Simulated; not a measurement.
Computed results, one entry a study.

**Bilayer T-MgBr2: surface electronic structure**

The cell holds 6 atoms: 4 Br and 2 Mg. Cell: a = 3.810 Å, b = 3.810 Å, c = 24.390 Å, α = 90.0°, β = 90.0°, γ = 120.0°. It derives from MgBr2. How the cell was made: sheets cut from a layered crystal; 2 sheets; fields of 0 to 0.4 V/Å follow.; then relaxed. Regions: L1, 1 atom (1 Br); L2, 1 atom (1 Mg); L3, 1 atom (1 Br); rest, 3 atoms (2 Br and 1 Mg). Vacuum lies along c.

```xyz
6
Lattice="3.8100 0.0000 0.0000 -1.9050 3.2996 0.0000 0.0000 0.0000 24.3900" Properties=species:S:1:pos:R:3
Br    0.0000    2.1997   16.7083
Mg    0.0000    0.0000   15.2086
Br    1.9050    1.0999   13.7155
Br    0.0000    2.1997   10.6745
Mg    0.0000    0.0000    9.1814
Br    1.9050    1.0999    7.6817
```

```
method                        : DFT, PBEsol, plane-wave PAW, default files, scalar-relativistic
program                       : unnamed code
settings of one run           : cutoff 420 eV, 12×12×1 k-mesh, Fermi-Dirac occupations, smearing width 0.02 eV, photon energies (21.2, 100, 900, 1486.7, 8047.8) eV, gaussian fwhm 0.35 eV, lorentzian fwhm at zero 0.1 eV, lorentzian slope 0.05 eV per eV, sample temperature 300 K, light linear, analyser angle 54.7 deg from the beam (unpolarised) or the polarisation (linear), emission gaussian fwhm 0.8 eV, emission angle 45 deg from the normal, DOS method Gaussian, spectral half width 0.2 eV, supercell matrix ([1, 0, 0], [0, 1, 0], [0, 0, 1]), primitive lattice ([3.81, 0.0, 0.0], [-1.905, 3.299557, 0.0], [0.0, 0.0, 24.39]) Å, paw, PAW set soft 2
cost                          : 7 runs, 2.3 min in all on 4 threads of Arm Neoverse V1, shared host (the runs of this entry)
notes                         : The affinity uses the Kohn–Sham gap, which is too small, so the true affinity is lower and the true ionisation potential usually higher.
ionisation potential          : 7.34 eV
electron affinity (Kohn–Sham) : 2.69 eV
```

The valence top of bilayer T-MgBr2 lies 7.34 eV below the vacuum and the lowest empty level 2.69 eV. The gap on the path is nearly direct (the least direct gap, at Γ, is within 0.03 eV).

[Logs are printed without paths, hosts, clocks, repeated set-up lines and the standing remarks that a program may print on its own settings, such as how far it seeks lower states.]

[Hosts, paths, dates, database ids (printed as entryN), source tags and the programs' standing remarks are cut or masked in the printed files.]

[Maps of the electrostatic potential energy from the program leave out the sawtooth potential of an applied field or a dipole correction, so their vacuum need not be flat; work functions include it.]
